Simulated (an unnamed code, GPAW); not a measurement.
# Optical response of a layer of PbSeS (model structure)

A sheet has no bulk dielectric constant, so the results for PbSeS (model structure) are given per area. The cell was made here by substitution or stacking, whether or not such a phase is known. The cell is first relaxed with the unnamed code.

Program: GPAW 26.7.0. Level of theory: DFT, RPBE, plane-wave PAW (GPAW data sets), scalar-relativistic, RPA, optical limit. Results are calculated unless marked as measured.

Report form: the programs' logs are mostly left out.

### 1. Starting point

The cell holds 3 atoms: 1 Pb, 1 Se and 1 S. Its edges and angles: a = 3.825 Å, b = 3.825 Å, c = 29.976 Å, α = 90.0°, β = 90.0°, γ = 120.0°. All Sn replaced by Pb in a single layer of SnSeS. Vacuum lies along c. The height across the vacuum is the one that the program set for its solve, not the one typed.

### 2. Relaxation

Spectra hang on bond lengths, so the cell is first brought to its minimum.

This step: DFT, RPBE, plane-wave PAW, default files, scalar-relativistic, relaxation (unnamed code).

The input, input.yaml:

```yaml
crystal:
  lattice:
    - [3.8252831424, 5.8e-09, 0.0]
    - [-1.9126415762, 3.3127923751, 0.0]
    - [0.0, 0.0, 19.0352208]
  atoms:
    - { symbol: Pb, position: [0.3333333333, 0.6666666667, 0.49609936] }
    - { symbol: Se, position: [0.0, 0.0, 0.58110632] }
    - { symbol: S, position: [0.6666666667, 0.3333333333, 0.41889368] }
  periodic: [true, true, false]
kpoints:
  mp_grid: { grid: [7, 7, 1] }
scf:
  occupations: { method: fermi_dirac, width: 0.05 }
hamiltonian:
  xc: rpbe
output:
  forces: true
  stress: true
relax:
  f_tol: 0.02
  max_steps: 50
  cell: {}
```

Launch:

```bash
$ dft run input.yaml --threads 1 --pin off --max-ram 4096MiB --backend cpu --events-out ev --progress --plain --runs-dir out
```

Wall time 33 s (1 thread of Arm Neoverse V2, shared host); peak memory 0.51 GiB.

With the open boundary the program solves in a cell lengthened to 30.0 Å along the normal; volumes below are of that cell.

The steps of the relaxation:

```
step  energy less that of the first step (eV)  largest force component (eV/Å)  volume (Å³)
   1                                   0.0000                          1.0974       379.86
   2                                  -0.1285                          0.5182       390.09
   3                                  -0.2007                          0.2101       405.89
   4                                  -0.2075                          0.0613       412.65
   5                                  -0.2079                          0.0141       412.58
  6*                                  -0.2083                          0.0141       412.58
```

Relaxation steps marked * repeat the geometry before them on a plane-wave basis chosen anew for their cell, so energy and pressure can jump there.

The run keeps the 6 symmetry operations that it works with, so distortions that break them were not tested.

```
cell as run  before  after  change
      a (Å)   3.825  3.987  +4.2 %
      b (Å)   3.825  3.987  +4.2 %
```

The atoms that moved most (Å, along periodic axes as changes of fractional coordinates times the final cell, across vacuum about the mean position):

```
atom     dx     dy      dz  length
 Se2  0.000  0.000   0.068   0.068
  S3  0.000  0.000  -0.062   0.062
 Pb1  0.000  0.000  -0.006   0.006
```

Final coordinates:

```
Pb Se S
1.0
     3.98661    0.00000    0.00000
    -1.99330    3.45250    0.00000
     0.00000    0.00000   29.97551
Pb Se S
1 1 1
Direct
  0.33333 0.66667 0.31483
  0.00000 0.00000 0.37129
  0.66667 0.33333 0.26394
```

The relaxation ends with a largest force component of 0.014 eV/Å.

### 3. Ground state

First the ground state: is it a metal or has it a gap?

This step: DFT, RPBE, plane-wave PAW (GPAW data sets), scalar-relativistic, ground state (GPAW 26.7.0).

The cell differs from the one that the last finished run ended in (c 29.976 → 19.035 Å).

The input, gs.py:

```python
from ase import Atoms
from ase.dft.bandgap import bandgap
from gpaw import GPAW, PW, FermiDirac

atoms = Atoms(['Pb', 'Se', 'S'],
              cell=[[3.986608147783, 0.000000006002, 0.000000000000],
                    [-1.993304079090, 3.452503927913, 0.000000000000],
                    [0.000000000000, 0.000000000000, 19.035220800000]],
              scaled_positions=[[0.333333333333, 0.666666666667, 0.495612080300],
                                [0.000000000000, 0.000000000000, 0.584519686800],
                                [0.666666666667, 0.333333333333, 0.415480313200]],
              pbc=[True, True, False])
atoms.calc = GPAW(mode=PW(400), xc='RPBE', kpts={'size': (7, 7, 1), 'gamma': True},
                  occupations=FermiDirac(0.05), maxiter=150, txt='gs.txt')
print('energy (eV)', atoms.get_potential_energy())
print('Fermi level (eV)', atoms.calc.get_fermi_level())
print('valence electrons', atoms.calc.get_number_of_electrons())
print('gap (eV)', bandgap(atoms.calc, output=None)[0])
print('direct gap (eV)', bandgap(atoms.calc, direct=True, output=None)[0])
atoms.calc.write('gs.gpw')
```

Launch:

```bash
$ OMP_NUM_THREADS=1 python gs.py
```

This step gave:

- energy: -10.37 eV
- Fermi energy: -2.762 eV
- gap on the k-mesh: 0.4031 eV
- direct gap on the mesh: 0.6624 eV
- electrons: 26

There is a gap, 0.40 eV on this mesh (points off the mesh can give less), so no carriers' term is needed.

### 4. Bands for the response

The response needs many more empty bands than the density does.

This step: DFT, RPBE, plane-wave PAW (GPAW data sets), scalar-relativistic, bands at fixed density (GPAW 26.7.0).

The input, nscf.py:

```python
from ase.dft.bandgap import bandgap
from gpaw import GPAW, FermiDirac

calc = GPAW('gs.gpw').fixed_density(kpts={'size': (18, 18, 1), 'gamma': True}, nbands=60, convergence={'bands': 54},
                                    occupations=FermiDirac(0.001), txt='nscf.txt')
print('gap (eV)', bandgap(calc, output=None)[0])
print('direct gap (eV)', bandgap(calc, direct=True, output=None)[0])
print('top band over the Fermi level (eV)', min(calc.get_eigenvalues(kpt=k)[53] for k in range(len(calc.get_ibz_k_points()))) - calc.get_fermi_level())
calc.write('full.gpw', mode='all')
```

Launch:

```bash
$ OMP_NUM_THREADS=1 python nscf.py
```

Numbers from this step:

```
gap on the k-mesh      : 0.3294 eV
direct gap on the mesh : 0.6033 eV
```

### 5. Dielectric function, RPA

Transitions between filled and empty bands, summed over the zone, give the optical response, so mesh, band count and broadening shape it.

The induced potential is part of this response.

This step: DFT, RPBE, plane-wave PAW (GPAW data sets), scalar-relativistic, RPA, optical limit (GPAW 26.7.0).

The input, df.py:

```python
from gpaw.response.df import DielectricFunction

df = DielectricFunction('full.gpw', frequencies={'type': 'nonlinear', 'domega0': 0.03, 'omega2': 8},
                        ecut=50,
                        eta=0.05,
                        nbands=54,
                        truncation='2D',
                        txt='df.txt')
for direction in ['x', 'z']:
    df.get_polarizability(xc='RPA', direction=direction, filename=f'df_{direction}.csv')
```

Launch:

```bash
$ OMP_NUM_THREADS=1 python df.py
```

Numbers from this step:

- static polarisability along x: 6.389 Å

The absorbance of the free sheet, E ∥ x has structure finer than the step of the table below, so its rows give means over 0.5 eV, whole bins alone (the curve runs from 0 to 18.3 eV). Peaks (eV: height): 2.51: 15.5, 4.61: 17.4, 5.17: 11.2, 5.92: 12.0, 6.28: 16.7, 8.77: 10.1, 9.22: 9.34.

Sum at mesh points, not converged in k; values under the direct gap are tails of Lorentzian lines. Table of absorbance of the free sheet, E ∥ x by photon energy; means over each step:

photon energy (eV), absorbance of the free sheet, E ∥ x (%) and a bar:
```
      0.5        0.4 
      1.0        1.7 ###
      1.5        3.4 ######
      2.0        3.7 #######
      2.5       11.1 #######################
      3.0        7.0 ##############
      3.5        6.6 #############
      4.0        9.7 ####################
      4.5       14.7 ##############################
      5.0       10.1 ####################
      5.5        7.9 ################
      6.0       11.4 #######################
      6.5       11.2 #######################
      7.0        4.8 #########
      7.5        2.9 #####
      8.0        2.7 #####
      8.5        5.5 ###########
      9.0        8.6 #################
      9.5        6.2 ############
     10.0        4.9 ##########
     10.5        4.4 ########
     11.0        4.7 #########
     11.5        4.5 #########
     12.0        3.5 #######
     12.5        4.1 ########
     13.0        4.1 ########
     13.5        4.5 #########
     14.0        4.4 #########
     14.5        3.5 #######
     15.0        3.1 ######
     15.5        2.6 #####
     16.0        2.5 #####
     16.5        2.3 ####
     17.0        2.0 ###
     17.5        2.1 ####
     18.0        2.5 ####
```

The Im polarisability per area has structure finer than the step of the table below, so its rows give means over 0.5 eV, whole bins alone (the curve runs from 0 to 18.3 eV). Peaks (eV: height): E ∥ x 1.80: 4.89, 2.51: 11.6, 4.61: 7.27, 6.28: 5.08, 8.77: 2.02; E ∥ z 8.33: 0.316, 13.43: 0.564, 17.07: 1.47.

Sum at mesh points, not converged in k; values under the direct gap are tails of Lorentzian lines. The Im polarisability per area by photon energy; means over each step:

```
photon energy (eV)  E ∥ x (Å)  E ∥ z (Å)
               0.5      0.880     2.1e-4
               1.0       2.79     7.2e-4
               1.5       3.69    0.00209
               2.0       3.12    0.00845
               2.5       7.99    0.00891
               3.0       3.99     0.0156
               3.5       3.19     0.0158
               4.0       4.23    0.00604
               4.5       6.08    0.00734
               5.0       3.54     0.0289
               5.5       2.45     0.0344
               6.0       3.38     0.0277
               6.5       3.14     0.0265
               7.0       1.16     0.0715
               7.5      0.631      0.111
               8.0      0.546      0.151
               8.5       1.08      0.223
               9.0       1.64      0.212
               9.5       1.10      0.203
              10.0      0.819      0.134
              10.5      0.684      0.138
              11.0      0.707      0.148
              11.5      0.651      0.213
              12.0      0.480      0.265
              12.5      0.532      0.289
              13.0      0.519      0.403
              13.5      0.556      0.530
              14.0      0.518      0.376
              14.5      0.396      0.393
              15.0      0.332      0.485
              15.5      0.276      0.691
              16.0      0.254      0.975
              16.5      0.220       1.12
              17.0      0.185       1.27
              17.5      0.195      0.973
              18.0      0.221      0.729
```

### 6. What came out

```json
{
  "static polarisability along x": "6.39 Å"
}
```

What this shows: At this level (RPBE, RPA) the PbSeS sheet has a static in-plane polarisability of 6.39 Å and absorbs 4.7 % of green light at normal incidence. On the mesh the gap is 0.33 eV and the least direct gap 0.60 eV, so on this mesh the band edges lie at different points. Excitons and phonon-assisted transitions are missing; RPBE gaps are as a rule too small, which pulls the onset down and the polarisability up, while the missing spin-orbit coupling works the other way with such heavy atoms. Spin-orbit coupling is left out although heavy atoms are present. The curves end at 18 eV, about where the summed bands run out. GPAW gives the polarisability directly, with the Coulomb interaction cut off across the sheet. The sum runs over mesh points 0.10 Å⁻¹ apart with no interpolation, so peaks are partly noise of the mesh; over so small a direct gap single mesh points weigh heavily, so ε∞, n and their changes from run to run can be far off.

[Machine, clock and banner lines and Python warnings are left out of the logs.]

[Logs are printed without paths, hosts, clocks, repeated set-up lines and the standing remarks that a program may print on its own settings, such as how far it seeks lower states.]

[Hosts, paths, dates, database ids (printed as entryN), source tags and the programs' standing remarks are cut or masked in the printed files.]
